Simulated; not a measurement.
**InP (F-43m): least direct gap against volume**

The cell of InP (F-43m) is scaled evenly and the response computed anew at each volume, on one mesh.

It takes space group F-43m (No. 216, cubic). Conventional cell: a = 5.861 Å, b = 5.861 Å, c = 5.861 Å, α = 90.00°, β = 90.00°, γ = 90.00°. In on site a is surrounded by 4 P at 2.54 Å. P on site c is surrounded by 4 In at 2.54 Å.

Method: PBE, independent particles, k-mesh 8×8×8 with interpolation inside its cells, Gaussian parameter 0.1 eV.

Launch of the response step: `dft run input.yaml --threads 4 --pin off --max-ram 8192MiB --backend cpu --events-out ev --progress --plain --runs-dir out`. The series took 84 s in all, on 4 threads of Intel(R) Xeon(R) Processor @ 2.50GHz (Skylake/Cascade Lake), with other jobs on the host.

```
V/V₀  V (Å³, primitive cell)  least direct gap (eV)
0.94                   47.31                  1.050
0.96                   48.32                  0.936
0.98                   49.33                  0.825
1.00                   50.33                  0.715
1.02                   51.34                  0.607
1.04                   52.35                      ?
1.06                   53.35                  0.396
```

For small changes the quantity should be close to linear in ln V.

Working, on the rows shown:

| x = ln(V/V₀) | y = least direct gap |
| --- | --- |
| -0.0618754 | 1.05 |
| -0.040822 | 0.936 |
| -0.0202027 | 0.825 |
| 0 | 0.715 |
| 0.0198026 | 0.607 |
| 0.0582689 | 0.396 |

Means: x̄ = -0.0074714, ȳ = 0.75483. Σ(x − x̄)(y − ȳ) = -0.05091, Σ(x − x̄)² = 0.009356. Slope = -0.05091 / 0.009356 = -5.442; intercept = ȳ − slope · x̄ = 0.71417. The line misses the rows shown by at most 0.0011 eV.

Q: Fill in the last column of the withheld row.

A: At x = 0.039221 the line gives y = 0.50074 eV. The run gave 0.500 eV, so the interpolation is off by 0.00074 eV, 0.1 % of the range in the table.

Between the rows on either side of x = 0 the slope is (0.607 − 0.825) / (0.019803 − (-0.020203)) = -5.449. That is a volume deformation potential of -5.4 eV: the least direct gap on this mesh widens by 54 meV for each per cent of compression. The cell comes from an older database entry, whose edges can be off by a per cent or so. PBE gaps are as a rule too small. Spin-orbit coupling is left out.

[Logs are printed without paths, hosts, clocks, repeated set-up lines and the standing remarks that a program may print on its own settings, such as how far it seeks lower states.]
